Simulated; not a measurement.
# Phonons of KCdF3 (Pm-3m) against volume, part 2 of 2

Wanted: mode Grüneisen parameters of KCdF3 (Pm-3m).

DFT PBEsol, scalar-relativistic, plane waves, PAW; PAW set soft_1.

So far, highest frequency on the path or at a solved wavevector (cm⁻¹): step 2 (the dispersion) 509.

## Step 4: Phonons at the other volume, volume ratio 0.97

The phonons are repeated at this volume on the same k and q meshes.

Contents of input.yaml:

```yaml
crystal:
  lattice:
    - [4.3410589502, 0.0, 0.0]
    - [0.0, 4.3410589502, 0.0]
    - [0.0, 0.0, 4.3410589502]
  atoms:
    - { symbol: K, position: [0.0, 0.0, 0.0] }
    - { symbol: Cd, position: [0.5, 0.5, 0.5] }
    - { symbol: F, position: [0.0, 0.5, 0.5] }
    - { symbol: F, position: [0.5, 0.0, 0.5] }
    - { symbol: F, position: [0.5, 0.5, 0.0] }
kpoints:
  mp_grid: { grid: [8, 8, 8] }
hamiltonian:
  xc: pbesol
  pseudopotentials: { kind: paw, paw: { folder: soft_1 }, xc_functional: pbe }
scf:
  occupations: { method: fixed }
output:
  eigenvalues: true
phonons:
  method: dfpt
  dielectric: true
  rigid_motions: translations
  qmesh: [4, 4, 4]
  temperatures: { t_max: 1000, t_step: 50 }
  qpath:
    path:
      - [[0.0, 0.0, 0.0], [0.0, 0.5, 0.0], [0.5, 0.5, 0.0], [0.0, 0.0, 0.0], [0.5, 0.5, 0.5], [0.0, 0.5, 0.0]]
      - [[0.5, 0.5, 0.5], [0.5, 0.5, 0.0]]
    npoints: 10
```

On the command line:

```bash
$ dft run input.yaml --threads 4 --pin off --max-ram 10240MiB --backend cpu --events-out ev --progress --plain --runs-dir out
```

Numbers of over 12 decimals in the logs are rounded to 6 here.

Log:

```text
[...]
Crystal: 5 atoms, lattice volume = 81.806 Å³
Basis set: ecut = 420 eV, 1575 PW (Γ), exchange–correlation on 60×60×60 points (8 copies of the dense FFT grid, shifted against one another)
Bands: 30, of which v1, the nominal top of the filled ones, is band 25 counted from 1 (24 counted from 0)
Symmetry: 48 space group operations
k-points: 170 of 512 (irreducible under 2 space group operations, time reversal used)
[...]
SCF iter   1: F=—  HF=-12114.204244 eV  |F-HF|=—  |Δ(HF+E_count)|=         —  Δρ=2.09e-1  dr2=2.98e1  ethr=3.10e-3  ⟨swp⟩=4.3  Hψ=18563  notcnv=0  defer=287
[...]
SCF iter  12: F=-12105.100952 eV  HF=-12105.100952 eV  |F-HF|=1.82e-12  |Δ(HF+E_count)|=  1.46e-11  Δρ=8.73e-8  dr2=5.13e-12  ethr=1.00e-12  ⟨swp⟩=5.2  Hψ=20861  notcnv=0
SCF 1 converged in 12 iterations: F = -12105.100952 eV  dr2 = 5.13e-12
[...]
DFPT response loops at Γ: preconditioner auto → none (the input reference at scf.mixing.eps_inf says where Resta's filter doesn't serve); β = 0.50; Broyden in place of MSR1
NSCF: frozen V_eff on 35 k-points
[...]
SCF converged after 12 iterations
Free energy (F): -12105.100952 eV
[...]
Internal energy: -12105.100952 eV  (E = F + TS)
E sigma→0 (E₀):  -12105.100952 eV
Fermi energy:    4.405006 eV
[...]
--- Band table (eV; the first three rows and the last of 170) ---
  k-point 0: bands = [... 21 lower, 2.3595, 2.4310, 2.4310, 2.4310, 7.3721, 12.4598, 12.4598, 13.0385, ... 1 higher]
  k-point 1: bands = [... 21 lower, 2.3703, 2.4047, 2.4442, 2.4442, 7.6442, 12.5110, 12.5615, 13.1138, ... 1 higher]
  k-point 2: bands = [... 21 lower, 2.3696, 2.4126, 2.5050, 2.5050, 8.3771, 12.3309, 12.8161, 13.5820, ... 1 higher]
  k-point 169: bands = [... 21 lower, 2.8018, 2.8018, 4.4050, 4.4050, 11.9753, 11.9753, 11.9753, 13.3778, ... 1 higher]
--- Phonons (Γ-DFPT): 4 representative perturbations + reference, on 170 of 512 k-points (Σ response iterations 13) ---
  k mesh reduced under 2 symmetry operations, with k and −k counted as one. Each operation leaves every solved perturbation unchanged. A smaller set is not considered because the run solves the response to a homogeneous field
  ASR residual: 2.445e-4 → 0.000e0 eV/Å²; symmetrization residual: 1.424e-5 eV/Å²
  ASR residual per site (eV/Å²): 3.96e-5 1.31e-4 2.44e-4 2.44e-4 2.44e-4
[...]
ε∞ (high-frequency dielectric tensor):
        2.379794     0.000000     0.000000
        0.000000     2.379794     0.000000
        0.000000     0.000000     2.379794
  softest optical mode at Γ: -34.17 cm⁻¹; the repairs (sum rule, projections) moved no ω² at Γ by more than (2.56 cm⁻¹)²
  Born effective charges Z* (e; rows j = field, columns β = displacement):
    site 0:
         1.19998   -0.00000    0.00000
         0.00000    1.19998    0.00000
         0.00000    0.00000    1.19998
    site 1:
         2.31044    0.00000   -0.00000
         0.00000    2.31044    0.00000
         0.00000    0.00000    2.31044
    site 2:
        -1.77374    0.00000   -0.00000
        -0.00000   -0.86834    0.00000
         0.00000    0.00000   -0.86834
    site 3:
        -0.86834    0.00000   -0.00000
        -0.00000   -1.77374    0.00000
         0.00000   -0.00000   -0.86834
    site 4:
        -0.86834   -0.00000   -0.00000
         0.00000   -0.86834    0.00000
         0.00000    0.00000   -1.77374
  Z* charge neutrality: 6.211e-6 e pre-enforcement
  k-mesh period / interband length: 34.7 Å / 1.07 Å = 32.49 at k = (0.0000, 0.0000, 0.0000), direct gap 4.941 eV — 14 or more, which is no proof of convergence
  optical modes at Γ without the LO–TO term, one row a degenerate level:
      ω (cm⁻¹)  modes    IR ((D/Å)²/amu)
        -34.17      3             8.4264
        -24.21      3             0.0000
        117.63      3             1.9597
        459.61      3            12.4050
  optical modes at Γ + LO–TO along q̂ = [1.0000, 0.0000, 0.0000]:
      ω (cm⁻¹)  modes    IR ((D/Å)²/amu)
        -34.17      2             5.6176
        -24.21      3             0.0000
         97.55      1             0.1396
        117.63      2             1.3064
        182.83      1             1.9934
        459.61      2             8.2700
        514.00      1             5.4640
  optical modes at Γ + LO–TO along q̂ = [0.0000, 1.0000, 0.0000]:
      ω (cm⁻¹)  modes    IR ((D/Å)²/amu)
        -34.17      2             5.6176
        -24.21      3             0.0000
         97.55      1             0.1396
        117.63      2             1.3064
        182.83      1             1.9934
        459.61      2             8.2700
        514.00      1             5.4640
  optical modes at Γ + LO–TO along q̂ = [0.0000, 0.0000, 1.0000]:
      ω (cm⁻¹)  modes    IR ((D/Å)²/amu)
        -34.17      2             5.6176
        -24.21      3             0.0000
         97.55      1             0.1396
        117.63      2             1.3064
        182.83      1             1.9934
        459.61      2             8.2700
        514.00      1             5.4640
--- Phonons (arbitrary-q DFPT): 10 irreducible q on the 4×4×4 mesh ---
[...]
interpolated dispersion: 63 rows × 15 modes
[...]
```

Wall time 15 min (4 threads of Arm Neoverse V1, shared host); peak memory 2.9 GiB.

This step gave:

| Property | Result |
| --- | --- |
| sum-rule residual before enforcement | 2.44e-4 eV/Å² |
| miss of the charge sum rule | 6.21e-6 e |
| lowest frequency on the path | -108.5 cm⁻¹ |
| highest frequency on the path or at a solved wavevector | 536.4 cm⁻¹ |
| highest optical mode at the zone centre (no LO-TO term) | 459.6 cm⁻¹ |
| lowest optical zone-centre mode | -34.17 cm⁻¹ |
| mean high-frequency dielectric constant | 2.380 |
| largest Born charge (third of the trace) | 2.310 e |
| top of the zone-centre spectrum with the field | 514 cm⁻¹ |
| lowest mode on the q mesh (acoustic modes at Γ apart) | -108.5 cm⁻¹ |

Frequencies (cm⁻¹) solved at each irreducible wavevector; negative means imaginary. Frequencies by wavevector, by row:

| q in reciprocal lattice units | star | mode 1 | mode 2 | mode 3 | mode 4 | mode 13 | mode 14 | mode 15 |
| --- | --- | --- | --- | --- | --- | --- | --- | --- |
| 0 0 0 | 1 | -34.2 | -34.2 | -34.2 | -24.2 | 459.6 | 459.6 | 459.6 |
| 0 0 0.25 | 6 | -29.5 | -29.5 | -15.3 | -15.3 | 459.3 | 459.3 | 498 |
| 0 0 -0.5 | 3 | -23.2 | -23.2 | -14.2 | -14.2 | 458.9 | 458.9 | 478.4 |
| 0 0.25 0.25 | 12 | -71 | -38.4 | -18.5 | 38.5 | 417.9 | 458.9 | 513.4 |
| 0 0.25 -0.5 | 12 | -84.4 | -27.8 | -9.4 | 19.8 | 397.2 | 458.6 | 508.9 |
| 0 -0.5 -0.5 | 3 | -107.5 | -43.7 | -43.7 | 43.9 | 359.6 | 458.3 | 512.6 |
| 0.25 0.25 0.25 | 8 | -78.1 | -61.5 | -61.5 | 18.1 | 417.4 | 417.4 | 526.9 |
| 0.25 0.25 -0.5 | 12 | -89.8 | -74.8 | -64.8 | 19.1 | 388 | 417 | 527 |
| 0.25 -0.5 -0.5 | 6 | -108 | -82.1 | -82.1 | 26.4 | 359.5 | 404.9 | 531.1 |
| -0.5 -0.5 -0.5 | 1 | -108.5 | -108.5 | -108.5 | 24.9 | 359.4 | 359.4 | 536.4 |

The highest optical mode at the zone centre (no LO-TO term) is 459.6 cm⁻¹, +32.7 cm⁻¹ against the base run.

## Step 5: Relaxing at another volume, volume ratio 1.03

The volume is scaled by 1.03 and held; symmetry leaves nothing to relax, so this is a single point. The modes can then be followed against volume.

input.yaml, the sections that differ from step 4:

```yaml
crystal:
  lattice:
    - [4.4287807451, 0.0, 0.0]
    - [0.0, 4.4287807451, 0.0]
    - [0.0, 0.0, 4.4287807451]
  atoms:
    - { symbol: K, position: [0.0, 0.0, 0.0] }
    - { symbol: Cd, position: [0.5, 0.5, 0.5] }
    - { symbol: F, position: [0.0, 0.5, 0.5] }
    - { symbol: F, position: [0.5, 0.0, 0.5] }
    - { symbol: F, position: [0.5, 0.5, 0.0] }
output:
  forces: true
  stress: true
  eigenvalues: true
# kpoints, hamiltonian, scf: as in step 4
# phonons: removed
```

Log:

```text
[...]
Crystal: 5 atoms, lattice volume = 86.867 Å³
Basis set: ecut = 420 eV, 1743 PW (Γ), exchange–correlation on 60×60×60 points (8 copies of the dense FFT grid, shifted against one another)
Bands: 30, of which v1, the nominal top of the filled ones, is band 25 counted from 1 (24 counted from 0)
Symmetry: 48 space group operations
[...]
k-points: 35 of 512
[...]
--- Band table (eV; the first three rows and the last of 35) ---
  k-point 0: bands = [... 21 lower, 1.8627, 1.9128, 1.9128, 1.9128, 6.4628, 11.8298, 11.8298, 12.0101]
  k-point 1: bands = [... 21 lower, 1.8691, 1.8691, 1.9214, 1.9214, 6.7245, 11.8054, 11.9238, 12.1368]
  k-point 2: bands = [... 21 lower, 1.8665, 1.8665, 1.9622, 1.9622, 7.4257, 11.4789, 12.1597, 12.6949]
  k-point 34: bands = [... 21 lower, 2.2626, 2.2626, 3.5154, 3.5154, 11.2065, 11.2065, 11.2065, 12.1115]
[key lines of the parts left out:]
SCF converged after 9 iterations
Free energy (F): -12105.102808 eV
Fermi energy:    3.515403 eV
P = ⅓ Tr σ = -1.7128 GPa (-17.128 kbar)
```

It took 1.6 s on 4 threads; peak memory 0.41 GiB; 5.7 s of CPU time.

This step gave:

* pressure: -1.713 GPa
* gap on the k-mesh: 2.947 eV
* volume per atom: 17.37 Å³
* direct gap on mesh: 4.550 eV

The run ends at a pressure of -1.71 GPa.

## Step 6: Phonons at the other volume, volume ratio 1.03

The phonons are repeated at this volume on the same k and q meshes.

input.yaml: that of step 5 with these lines changed.

```diff
@@ -19,4 +19,13 @@
 output:
-  forces: true
-  stress: true
   eigenvalues: true
+phonons:
+  method: dfpt
+  dielectric: true
+  rigid_motions: translations
+  qmesh: [4, 4, 4]
+  temperatures: { t_max: 1000, t_step: 50 }
+  qpath:
+    path:
+      - [[0.0, 0.0, 0.0], [0.0, 0.5, 0.0], [0.5, 0.5, 0.0], [0.0, 0.0, 0.0], [0.5, 0.5, 0.5], [0.0, 0.5, 0.0]]
+      - [[0.5, 0.5, 0.5], [0.5, 0.5, 0.0]]
+    npoints: 10
```

Log:

```text
[...]
Crystal: 5 atoms, lattice volume = 86.867 Å³
Basis set: ecut = 420 eV, 1743 PW (Γ), exchange–correlation on 60×60×60 points (8 copies of the dense FFT grid, shifted against one another)
Bands: 30, of which v1, the nominal top of the filled ones, is band 25 counted from 1 (24 counted from 0)
Symmetry: 48 space group operations
k-points: 170 of 512 (irreducible under 2 space group operations, time reversal used)
[...]
ω (cm⁻¹)  modes    IR ((D/Å)²/amu)
[...]
optical modes at Γ + LO–TO along q̂ = [0.0000, 0.0000, 1.0000]:
      ω (cm⁻¹)  modes    IR ((D/Å)²/amu)
[...]
129.87      2             2.2068
        186.37      1             1.6581
        395.79      2             8.2054
        457.18      1             5.8263
--- Phonons (arbitrary-q DFPT): 10 irreducible q on the 4×4×4 mesh ---
[...]
interpolated dispersion: 63 rows × 15 modes
[...]
[key lines of the parts left out:]
SCF converged after 11 iterations
Free energy (F): -12105.102808 eV
Fermi energy:    3.515470 eV
```

Elapsed: 15 min, on 4 threads; peak memory 3 GiB; 61 min of CPU time.

This step gave:

```
sum-rule residual before enforcement                    : 2.04e-4 eV/Å²
miss of the charge sum rule                             : 5.30e-6 e
lowest frequency on the path                            : -87.09 cm⁻¹
highest frequency on the path or at a solved wavevector : 482.8 cm⁻¹
highest optical mode at the zone centre (no LO-TO term) : 395.8 cm⁻¹
lowest optical zone-centre mode                         : -49.09 cm⁻¹
mean high-frequency dielectric constant                 : 2.358
largest Born charge (third of the trace)                : 2.338 e
top of the zone-centre spectrum with the field          : 457.2 cm⁻¹
lowest mode on the q mesh (acoustic modes at Γ apart)   : -87.09 cm⁻¹
```

The highest optical mode at the zone centre (no LO-TO term) is 395.8 cm⁻¹, -31.1 cm⁻¹ against the base run.

## Step 7: Grüneisen parameters

The Grüneisen parameter of a mode is minus the logarithmic change of its frequency with volume, −d ln ω / d ln V; weighted by heat capacity it gives the expansion.

This step gave:

```
bulk modulus : 62.7 GPa
```

Phonon branches along the path, in cm⁻¹:

| point | branch 1 | branch 2 | branch 3 | branch 4 | branch 12 | branch 13 | branch 14 | branch 15 |
| --- | --- | --- | --- | --- | --- | --- | --- | --- |
| Γ | -42 | -42 | 0 | 0 | 185 | 427 | 427 | 485 |
| halfway | -38 | -38 | 18 | 18 | 196 | 426 | 426 | 470 |
| X | -31 | -31 | 15 | 15 | 220 | 426 | 426 | 451 |
| halfway | -72 | -32 | -8 | 11 | 213 | 365 | 426 | 481 |
| M | -97 | -46 | -46 | 34 | 201 | 327 | 425 | 485 |
| halfway | -59 | -38 | -29 | 42 | 196 | 385 | 426 | 485 |
| Γ | -42 | -42 | 0 | 0 | 185 | 427 | 427 | 485 |
| halfway | -64 | -52 | -52 | 4 | 195 | 385 | 385 | 498 |
| R | -98 | -98 | -98 | -20 | 184 | 326 | 326 | 509 |
| halfway | -78 | -64 | -51 | -23 | 207 | 356 | 384 | 499 |
| X | -31 | -31 | 15 | 15 | 220 | 426 | 426 | 451 |
| jump to R | -98 | -98 | -98 | -20 | 184 | 326 | 326 | 509 |
| halfway | -97 | -70 | -70 | 4 | 196 | 326 | 372 | 503 |
| M | -97 | -46 | -46 | 34 | 201 | 327 | 425 | 485 |

The same for volume x 0.97:

```csv
point,branch 1,branch 2,branch 3,branch 4,branch 12,branch 13,branch 14,branch 15
Γ,-34,-34,-24,-24,183,460,460,514
X,-23,-23,-14,-14,222,459,459,478
M,-108,-44,-44,44,207,360,458,513
Γ,-34,-34,-24,-24,183,460,460,514
R,-108,-108,-108,25,193,359,359,536
X,-23,-23,-14,-14,222,459,459,478
R,-108,-108,-108,25,193,359,359,536
M,-108,-44,-44,44,207,360,458,513
```

The same for volume x 1.03:

```
point  branch 1  branch 2  branch 3  branch 4  branch 12  branch 13  branch 14  branch 15
    Γ       -49       -49         0         0        186        396        396        457
    X       -38       -38        22        22        218        395        395        426
    M       -86       -48       -48        23        197        294        394        459
    Γ       -49       -49         0         0        186        396        396        457
    R       -87       -87       -87       -36        176        294        294        483
    X       -38       -38        22        22        218        395        395        426
    R       -87       -87       -87       -36        176        294        294        483
    M       -86       -48       -48        23        197        294        394        459
```

## Step 8: Summary of results

| Item | Value |
| --- | --- |
| bulk modulus | 62.7 GPa |
| gap deformation potential | -0.328 eV |

No expansion is given, because modes are imaginary at one volume or more. Without the field, the highest optical mode at Γ goes from 460 to 396 cm⁻¹ as the cell grows, a Grüneisen parameter of 2.49. Branches are matched by rank, so values near crossings are rough. The PAW files were made for PBE and serve the other functionals too.

[Logs are printed without paths, hosts, clocks, repeated set-up lines and the standing remarks that a program may print on its own settings, such as how far it seeks lower states.]

[Hosts, paths, dates, database ids (printed as entryN), source tags and the programs' standing remarks are cut or masked in the printed files.]
